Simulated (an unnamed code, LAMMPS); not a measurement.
# A ladder of settings on aqueous Zn2+ and I-, 1.6 mol of salt per kg of water at 300 K (213 atoms)

One fixed geometry of aqueous Zn2+ and I-, 1.6 mol of salt per kg of water at 300 K (213 atoms) is solved on a ladder of settings. A setting counts as converged where the r.m.s. difference of forces stays under 1 % of the r.m.s. force.

Calculated with the unnamed code; Kohn-Sham DFT, PBE+D4, PAW (set soft_2, large core), plane waves.

## 1. Starting point

The cell holds 213 atoms: 69 O, 138 H, 2 Zn and 4 I. Cell: a = 13.096 Å, b = 13.096 Å, c = 13.096 Å, α = 90.0°, β = 90.0°, γ = 90.0°. 69 H2O, 2 Zn2+, 4 I- placed at random, at 1.39 g/cm³; overlaps pushed apart, then 10 ps at 420 K with divalent ions of Li, Roberts, Chakravorty and Merz (J. Chem. Theory Comput. 9, 2733 (2013)); Joung-Cheatham ions (J. Phys. Chem. B 112, 9020 (2008)); SPC/E water (Berendsen, Grigera and Straatsma, J. Phys. Chem. 91, 6269 (1987)). Snapshot after 20 ps at 300 K and fixed volume.

Before any run, some limits are plain. The network of contacts between molecules at the start is that of the classical potential that made the cell, and needn't be the one that DFT or experiment would give. The density was typed from a rule of thumb and may lie off the real one at this temperature. Only the Γ point is sampled, in a cell whose shortest periodic width is 13 Å. No spin–orbit coupling is included, so levels derived from the heavy atoms are approximate.

## 2. The classical run that made the cell

A classical potential supplies the starting structure, since it reaches far longer times than DFT.

This step: classical MD, divalent ions of Li, Roberts, Chakravorty and Merz (J. Chem. Theory Comput. 9, 2733 (2013)); Joung-Cheatham ions (J. Phys. Chem. B 112, 9020 (2008)); SPC/E water (Berendsen, Grigera and Straatsma, J. Phys. Chem. 91, 6269 (1987)) (LAMMPS 22 Jul 2025 - Update 4).

File in.lmp:

```
# aqueous Zn2+ and I-, 1.6 mol of salt per kg of water
units real
atom_style full
boundary p p p
bond_style harmonic
angle_style harmonic
dihedral_style opls
improper_style harmonic
special_bonds lj 0 0 0.5 coul 0 0 0.75
read_data data.lmp
neigh_modify delay 0 every 1 check yes one 4000
comm_modify cutoff 12.0
timestep 0.5
thermo_style custom step time temp pe press density
thermo_modify norm yes
# push overlapping molecules apart
pair_style soft 2.6
pair_coeff * * 0.0
variable a equal ramp(1,60)
fix ad all adapt 1 pair soft a * * v_a
velocity all create 420 352174 mom yes dist gaussian
fix lim all nve/limit 0.03
fix lan all langevin 420 420 50 352175 zero yes
thermo 1000
run 3000 post no
unfix ad
pair_style lj/cut/coul/long 9.0
pair_modify mix arithmetic tail yes
pair_coeff 1 1 0.1553 3.1660   # O
pair_coeff 2 2 0.0000 1.0000   # H
pair_coeff 3 3 0.0035 2.2736   # Zn
pair_coeff 4 4 0.0428 5.2011   # I
kspace_style pppm 1.0e-4
thermo 100
# [... 17 lines left out ...]
compute msd all msd com yes
thermo 5000
fix md all nvt temp 300 300 100
run 20000 post no
print "== T300: mean square displacement over the hold $(c_msd[4]:%.2f) A^2"
unfix md
uncompute msd
write_dump all custom T300.dump id type xs ys zs modify sort id
```

On the command line:

```bash
$ lmp -in in.lmp -log none -nocite
```

Numbers of over 12 decimals in the logs are rounded to 6 here.

Log:

```text
LAMMPS (22 Jul 2025 - Update 4)
Reading data file ...
  orthogonal box = (0 0 0) to (13.0959 13.0959 13.0959)
  213 atoms
  orthogonal box = (0 0 0) to (13.0959 13.0959 13.0959)
  138 bonds
  69 angles
   Step          Time           Temp          PotEng         Press         Density
         0   0              420            0.1570218      8333.9917      1.3910001
      1000   500            417.89757      0.76680654     34214.886      1.3910001
      2000   1000           362.30939      0.70821735     32139.848      1.3910001
      3000   1500           390.12844      0.78292357     38407.662      1.3910001
[... 29 lines left out ...]
Loop for 10000 steps with 213 atoms
   Step          Time           Temp          PotEng         Press         Density
[... 4 lines left out ...]
Loop for 5000 steps with 213 atoms
   Step          Time           Temp          PotEng         Press         Density
[... 2 lines left out ...]
     25000   24000          310.30045     -9.4579615     -2466.0458      1.3910001
     30000   29000          290.02498     -9.474687       1677.2126      1.3910001
     35000   34000          312.7267      -9.4468788      2672.4107      1.3910001
     37000   36000          256.12589     -9.449674       1694.5647      1.3910001
Loop for 20000 steps with 213 atoms
== T300: mean square displacement over the hold 25.35 A^2
```

The input also reads data.lmp (atoms, bonds and types; not printed here).

## 3. Plane-wave single point

This run is the reference for what follows, at a cutoff of 420 eV.

File input.yaml:

```yaml
crystal:
  lattice:
    - [13.0959, 0.0, 0.0]
    - [0.0, 13.0959, 0.0]
    - [0.0, 0.0, 13.0959]
  atoms:
    - { symbol: O, position: [0.77751, 0.06045, 0.19046] }
    - { symbol: H, position: [0.73884, 0.01663, 0.14131] }
    - { symbol: H, position: [0.75358, 0.04619, 0.26156] }
    - { symbol: O, position: [0.66324, 0.27559, 0.74511] }
    - { symbol: H, position: [0.64354, 0.22068, 0.79437] }
    - { symbol: H, position: [0.61224, 0.27837, 0.68835] }
    - { symbol: O, position: [0.38963, 0.86555, 0.65277] }
    - { symbol: H, position: [0.352, 0.86923, 0.71911] }
    - { symbol: H, position: [0.40618, 0.93618, 0.62894] }
    - { symbol: O, position: [0.76419, 0.43187, 0.83475] }
    - { symbol: H, position: [0.79199, 0.47229, 0.77623] }
    - { symbol: H, position: [0.73208, 0.36778, 0.80845] }
    - { symbol: O, position: [0.13286, 0.00987, 0.16331] }
    - { symbol: H, position: [0.19632, 0.96855, 0.17309] }
    - { symbol: H, position: [0.10067, 0.99166, 0.09651] }
    - { symbol: O, position: [0.94114, 0.52976, 0.94117] }
    - { symbol: H, position: [0.9581, 0.59795, 0.9113] }
    - { symbol: H, position: [0.00504, 0.4964, 0.96636] }
    - { symbol: O, position: [0.46217, 0.03134, 0.11809] }
    - { symbol: H, position: [0.4636, 0.10768, 0.11734] }
    - { symbol: H, position: [0.44569, 0.00551, 0.04815] }
    - { symbol: O, position: [0.13547, 0.8075, 0.39465] }
    - { symbol: H, position: [0.13048, 0.74707, 0.44108] }
    - { symbol: H, position: [0.07043, 0.84739, 0.39773] }
    - { symbol: O, position: [0.28447, 0.06695, 0.76102] }
    - { symbol: H, position: [0.30961, 0.1028, 0.69846] }
    - { symbol: H, position: [0.21187, 0.08662, 0.77418] }
    - { symbol: O, position: [0.78312, 0.16118, 0.97005] }
    - { symbol: H, position: [0.72028, 0.12501, 0.94609] }
    - { symbol: H, position: [0.8361, 0.10984, 0.98974] }
    - { symbol: O, position: [0.85367, 0.71084, 0.29423] }
    - { symbol: H, position: [0.7863, 0.73903, 0.27192] }
    [... 175 atom lines left out ...]
    - { symbol: Zn, position: [0.09431, 0.11434, 0.26975] }
    - { symbol: Zn, position: [0.79369, 0.49101, 0.96696] }
    - { symbol: I, position: [0.19719, 0.59666, 0.71196] }
    - { symbol: I, position: [0.48544, 0.27354, 0.03128] }
    - { symbol: I, position: [0.41976, 0.68408, 0.25581] }
    - { symbol: I, position: [0.97766, 0.95017, 0.95834] }
kpoints:
  mp_grid: { grid: [1, 1, 1] }
hamiltonian:
  xc: pbe
  dispersion: d4
  pseudopotentials: { kind: paw, core: large }
scf:
  occupations: { method: fermi_dirac, width: 0.05 }
output:
  forces: true
  stress: true
  populations: true
  dos:
    method: { smearing: { sigma: 0.08 } }
    de: 0.1
    projected: { site_lists: { H: [H], I: [I], O: [O], Zn: [Zn] } }
  eigenvalues: true
  write_density: true
  write_potential: true
  volumetric_format: npy
```

On the command line:

```bash
$ dft run input.yaml --threads 8 --pin off --max-ram 15872MiB --backend cpu --events-out ev --progress --plain --runs-dir out
```

Log:

```text
Engine: dft, x86_64-unknown-linux-gnu
Pseudopotentials: kind: paw
Pseudopotential: O, paw, valence charge 6, recommended cutoff 420 eV (normal), O.paw
Pseudopotential: H, paw, valence charge 1, recommended cutoff 420 eV (normal), H.paw
Pseudopotential: Zn, paw, valence charge 12, recommended cutoff 420 eV (normal), Zn.paw
Pseudopotential: I, paw, valence charge 7, recommended cutoff 420 eV (normal), I.paw#standard-large-core
[... 5 lines on functional and potentials left out ...]
Crystal: 213 atoms, lattice volume = 2245.981 Å³
Basis set: ecut = 420 eV, 43819 PW (Γ), exchange–correlation on 180×180×180 points (8 copies of the dense FFT grid, shifted against one another)
Bands: 515, of which v1, the nominal top of the filled ones, is band 302 counted from 1 (301 counted from 0)
Symmetry: 1 space group operations
Space group: P1 (ITA 1), of the structure as read, at distance tolerance 1.3e-4 Å
k-points: 1
[... 9 lines on functional and potentials left out ...]
Initial density: superposition of atomic densities (chi_scale 0.1, normalization cell), built separately for each of the 55 bonded fragments (scf.initial_density.interfragment_charge_transfer: auto; true builds it for the cell as a whole; a typed value also counts as a typed key of the start: scf.initial_density.chi_scale says what that changes, if anything)
Initial wavefunctions: pseudopotential atomic-orbital guess
Functional: x = pbe(κ = 0.804, μ = 0.219515), c = pbe(β = 0.066725)
SCF iter   1: F=—  HF=-68755.775396 eV  |F-HF|=—  |Δ(HF+E_count)|=         —  Δρ=1.08e-1  dr2=2.25e2  ethr=3.10e-3  ⟨swp⟩=6.0  Hψ=2360  notcnv=0  defer=143
preconditioner: auto → Resta (q_TF=auto, 2.192 Å⁻¹)  ε∞=2.2  [insulator: Δε(μ)=3.969 eV  Ē_g=15.397 eV  σ=0.050 eV  W_gap=1.00  n_scr=388 (ndim 8)  ℏωp=16.9 eV  f_vac=0.140  D(μ)=0.00/eV (n_scr^D=0)  ε∞_Penn≈2.2]
SCF iter   2: F=—  HF=-68692.672991 eV  |F-HF|=—  |Δ(HF+E_count)|=    6.31e1  Δρ=4.47e-2  dr2=1.81e1  ethr=3.10e-3  ⟨swp⟩=3.0  Hψ=1062  notcnv=0  defer=207
SCF iter   3: F=—  HF=-68689.380138 eV  |F-HF|=—  |Δ(HF+E_count)|=    3.29e0  Δρ=1.98e-2  dr2=5.13e0  ethr=2.99e-3  ⟨swp⟩=3.0  Hψ=759  notcnv=0  defer=206
SCF iter   4: F=—  HF=-68688.760183 eV  |F-HF|=—  |Δ(HF+E_count)|=   6.20e-1  Δρ=4.80e-3  dr2=3.49e-1  ethr=8.49e-4  ⟨swp⟩=2.0  Hψ=697  notcnv=0  defer=206
SCF iter   5: F=—  HF=-68688.725722 eV  |F-HF|=—  |Δ(HF+E_count)|=   3.45e-2  Δρ=1.47e-3  dr2=3.83e-2  ethr=5.79e-5  ⟨swp⟩=2.0  Hψ=760  notcnv=0  defer=206
SCF iter   6: F=—  HF=-68688.743930 eV  |F-HF|=—  |Δ(HF+E_count)|=   1.82e-2  Δρ=7.26e-4  dr2=1.03e-2  ethr=6.34e-6  ⟨swp⟩=3.0  Hψ=545  notcnv=0  defer=206
SCF iter   7: F=—  HF=-68688.745776 eV  |F-HF|=—  |Δ(HF+E_count)|=   1.85e-3  Δρ=2.21e-4  dr2=1.01e-3  ethr=1.71e-6  ⟨swp⟩=2.0  Hψ=593  notcnv=0  defer=206
SCF iter   8: F=—  HF=-68688.746097 eV  |F-HF|=—  |Δ(HF+E_count)|=   3.21e-4  Δρ=6.51e-5  dr2=1.16e-4  ethr=1.67e-7  ⟨swp⟩=2.0  Hψ=753  notcnv=0  defer=206
SCF iter   9: F=—  HF=-68688.746159 eV  |F-HF|=—  |Δ(HF+E_count)|=   6.18e-5  Δρ=4.89e-5  dr2=4.09e-5  ethr=1.92e-8  ⟨swp⟩=2.0  Hψ=608  notcnv=0  defer=206
SCF iter  10: F=—  HF=-68688.746756 eV  |F-HF|=—  |Δ(HF+E_count)|=   5.97e-4  Δρ=8.61e-6  dr2=1.77e-6  ethr=6.77e-9  ⟨swp⟩=2.0  Hψ=608  notcnv=0  defer=206
SCF iter  11: F=—  HF=-68688.746755 eV  |F-HF|=—  |Δ(HF+E_count)|=   8.77e-7  Δρ=3.28e-6  dr2=2.26e-7  ethr=2.92e-10  ⟨swp⟩=2.0  Hψ=591  notcnv=0  defer=206
SCF iter  12: F=—  HF=-68688.746755 eV  |F-HF|=—  |Δ(HF+E_count)|=   8.07e-8  Δρ=2.47e-6  dr2=1.02e-7  ethr=1.66e-11  ⟨swp⟩=25.0  Hψ=6141  notcnv=0
SCF iter  13: F=-68688.746755 eV  HF=-68688.746755 eV  |F-HF|=9.75e-9  |Δ(HF+E_count)|=   6.25e-8  Δρ=7.08e-7  dr2=8.65e-9  ethr=1.66e-11  ⟨swp⟩=11.0  Hψ=3129  notcnv=0
SCF 1 converged in 13 iterations: F = -68688.746755 eV  dr2 = 8.65e-9
  greatest PAW one-centre occupation: 0.994 electrons in one spin orbital (limit 2), on the Zn atom at site 208 (counted from 0), in its partial waves of l = 2
WARN: The input density's exchange-correlation potential varies sharply where the density is thin. Do not read a vacuum level from v_tot or v_xc, or from such a field of the output density. On a cell that repeats whose density bears no net charge and no dipole along the vacuum's axis use v_es (v_loc + v_h of the components); [...]
SCF converged after 13 iterations
Free energy (F): -68688.746755 eV
Harris-Foulkes:  -68688.746755 eV  (|F-HF|=9.75e-9)
Internal energy: -68688.746755 eV  (E = F + TS)
E sigma→0 (E₀):  -68688.746755 eV
Fermi energy:    0.712338 eV
--- Per-component energies (eV) ---
  E_band       = -5294.748199
  E_kinetic    = 14570.558978
  E_local      = -56032.856880  (includes V_loc(G=0)·N_el)
  E_nonlocal   = 5136.367596
  E_hartree    = 21484.786194
  E_xc         = -8255.910790
  E_vxc        = -8534.505512  (∫ρ·V_xc dr)
  E_paw        = -32730.148294  (= ΣΔE_a)
  E_vpaw       = -3403.902198  (= ΣTr[D̂ρ^β])
  E_aug_tail   = 0.012602  (compensation charges beyond the density's cutoff)
  E_ewald      = -12853.819273
  E_disp       = -7.736888  (pairwise vdW)
  E_smearing   = -0.000000  (= −TS)
  E_closure    = -0.000000  (closes the sum)
  Σ components = -68688.746755   (vs F -68688.746755, Δ=0.00e0)
--- Forces (eV/Å), atoms counted from 1 ---
  atom   1  O     -0.41146754     0.40538426     0.10169923
  atom   2  H      0.24486606     0.09816182     0.97726231
  atom   3  H     -0.32111240    -0.14166042    -0.50433901
  atom   4  O      0.48464232    -0.79008667     0.64413486
  atom   5  H      0.10304123     0.50715166    -0.86344252
  atom   6  H     -0.36796973    -0.01659028     0.49461662
  atom   7  O     -0.12569258     0.49353438     0.29655897
  atom   8  H      0.25156927     0.82096791    -1.25995804
  atom   9  H     -0.39193838    -0.92056640     1.04998717
  atom  10  O     -0.10105383    -0.83090592    -1.77382152
  atom  11  H     -0.06925814    -0.43686844     0.19826246
  atom  12  H      0.03210056     0.66251835     0.07659237
  atom  13  O      0.50146686    -1.24801964    -1.26683149
  atom  14  H     -0.20660122     0.08432871    -0.42921001
[...]
atom 212  I      0.03545387    -0.36827493     0.30550793
  atom 213  I     -0.12524445    -0.25154890    -0.41206698
  max |Σ_I F_I| component: 1.34e-5 eV/Å
--- Stress (GPa, compression-positive) ---
       -1.086508       0.379442      -0.041590
        0.379442      -1.279437       0.104135
       -0.041590       0.104135      -0.865660
  P = ⅓ Tr σ = -1.0772 GPa (-10.772 kbar)
--- Band table (eV) ---
  k-point 0: bands = ["-21.6973", "-21.4465", "-21.3779", "-21.2359", [... 499 levels ...], "11.3290", "11.3478", "11.3575", "11.3894", "11.4024", "11.4328", "11.4491", "11.4790", "11.4954", "11.4987", "11.5376", "11.5651"]
--- Löwdin populations: 213 sites ---
  site symbol       q [e]
     0      O      6.6682
     1      H      0.6133
     2      H      0.6149
[...]
212      I      7.5384
  spilling = 0.010316 (of n_electrons = 604.000000)
```

The job ended after 12 s (8 threads of AMD EPYC 9R45, shared host; peak memory 3.4 GiB).

The program notes that potentials were chosen by core size and the exchange-correlation potential is rough where the density is thin.

Read from the output:

```yaml
free_energy: -68688.7468 eV
free_energy_per_atom: -322.4824 eV/atom
scf_cycles: 13
pressure: -1.077 GPa
r_m_s_force_component: 0.6116 eV/Å
longest_force: 3.892 eV/Å
fermi_energy: 0.7123 eV
spacing_of_highest_filled_and_lowest_empty_level: 3.001 eV
spilling_of_the_projection: 0.01032
```

The r.m.s. force component of 0.61 eV/Å and the pressure of -1.1 GPa set the scale for the differences below.

## 4. Functional r2SCAN+D4 (small core, 500 eV)

The meta-GGA r2SCAN uses the kinetic energy density as well as the density and its gradient. Besides, the parameters of the dispersion term change with the functional, the potentials change from large to small cores and the cutoff goes from 420 to 500 eV.

This step: Kohn-Sham DFT, r2SCAN+D4, PAW (set soft_2), plane waves (unnamed code).

input.yaml, the sections that differ from step 3:

```yaml
hamiltonian:
  xc: r2scan
  dispersion: d4
output:
  forces: true
  stress: true
  populations: true
  dos:
    method: { smearing: { sigma: 0.15 } }
    de: 0.1
    projected: { site_lists: { H: [H], I: [I], O: [O], Zn: [Zn] } }
  eigenvalues: true
# crystal, kpoints, scf: as in step 3
```

Log:

```text
[...]
Crystal: 213 atoms, lattice volume = 2245.981 Å³
Basis set: ecut = 500 eV, 57243 PW (Γ), exchange–correlation on 384×384×384 points (64 copies of the dense FFT grid, shifted against one another)
Bands: 535, of which v1, the nominal top of the filled ones, is band 322 counted from 1 (321 counted from 0)
Symmetry: 1 space group operations
[...]
k-points: 1
[...]
SCF iter   1: F=—  HF=-78225.805630 eV  |F-HF|=—  |Δ(HF+E_count)|=         —  Δρ=6.33e-3  dr2=9.56e-1  dr2_τ=8.99e0  ethr=1.77e-3  ⟨swp⟩=6.0  Hψ=2508  notcnv=0  defer=173
[...]
SCF iter   9: F=—  HF=-78222.609884 eV  |F-HF|=—  |Δ(HF+E_count)|=   3.92e-6  Δρ=2.59e-6  dr2=1.82e-7  dr2_τ=1.03e-8  ethr=2.23e-10  ⟨swp⟩=2.0  Hψ=641  notcnv=0  defer=206
SCF iter  10: F=-78222.609884 eV  HF=-78222.609884 eV  |F-HF|=2.79e-8  |Δ(HF+E_count)|=   5.74e-7  Δρ=1.70e-6  dr2=4.96e-8  dr2_τ=3.07e-9  ethr=1.55e-11  ⟨swp⟩=17.0  Hψ=4456  notcnv=0
SCF 1 converged in 10 iterations: F = -78222.609884 eV  dr2 = 4.96e-8
[...]
SCF converged after 10 iterations
Free energy (F): -78222.609884 eV
[...]
Internal energy: -78222.609884 eV  (E = F + TS)
E sigma→0 (E₀):  -78222.609884 eV
Fermi energy:    0.737389 eV
[...]
Σ components = -78222.609884   (vs F -78222.609884, Δ=0.00e0)
--- Forces (eV/Å), atoms counted from 1 ---
  atom   1  O     -0.75968551     0.05787506     0.19904150
  atom   2  H      0.47710437     0.37228640     1.25976062
  atom   3  H     -0.18769353    -0.08238651    -0.92536308
  atom   4  O      0.08911648    -1.06829793     0.57520709
[...]
atom 213  I     -0.11408761    -0.23171271    -0.41788259
  max |Σ_I F_I| component: 1.34e-4 eV/Å
--- Stress (GPa, compression-positive) ---
       -2.973485       0.399825      -0.048023
        0.399822      -3.216222       0.106724
       -0.048022       0.106722      -2.649803
  P = ⅓ Tr σ = -2.9465 GPa (-29.465 kbar)
--- Band table (eV) ---
[...]
--- Löwdin populations: 213 sites ---
  site symbol       q [e]
     0      O      6.6869
     1      H      0.6042
     2      H      0.6063
[...]
212      I     17.5693
  spilling = 0.009531 (of n_electrons = 644.000000)
```

Wall time 20 s (8 threads); peak memory 6.6 GiB.

Keys that differ from the reference: hamiltonian.pseudopotentials.core removed, hamiltonian.pseudopotentials.kind removed and hamiltonian.xc = "r2scan".

Forces differ from the reference by 255 meV/Å r.m.s., 42 % of their size; the pressure by -1.9 GPa and the gap by +0.51 eV. It took 20 s and 10 cycles; the reference's time can't be set against it, since the two runs asked for unlike analyses.

[end of part 1 of 3]

[Logs are printed without paths, hosts, clocks, repeated set-up lines and the standing remarks that a program may print on its own settings, such as how far it seeks lower states.]

[Hosts, paths, dates, database ids (printed as entryN), source tags and the programs' standing remarks are cut or masked in the printed files.]
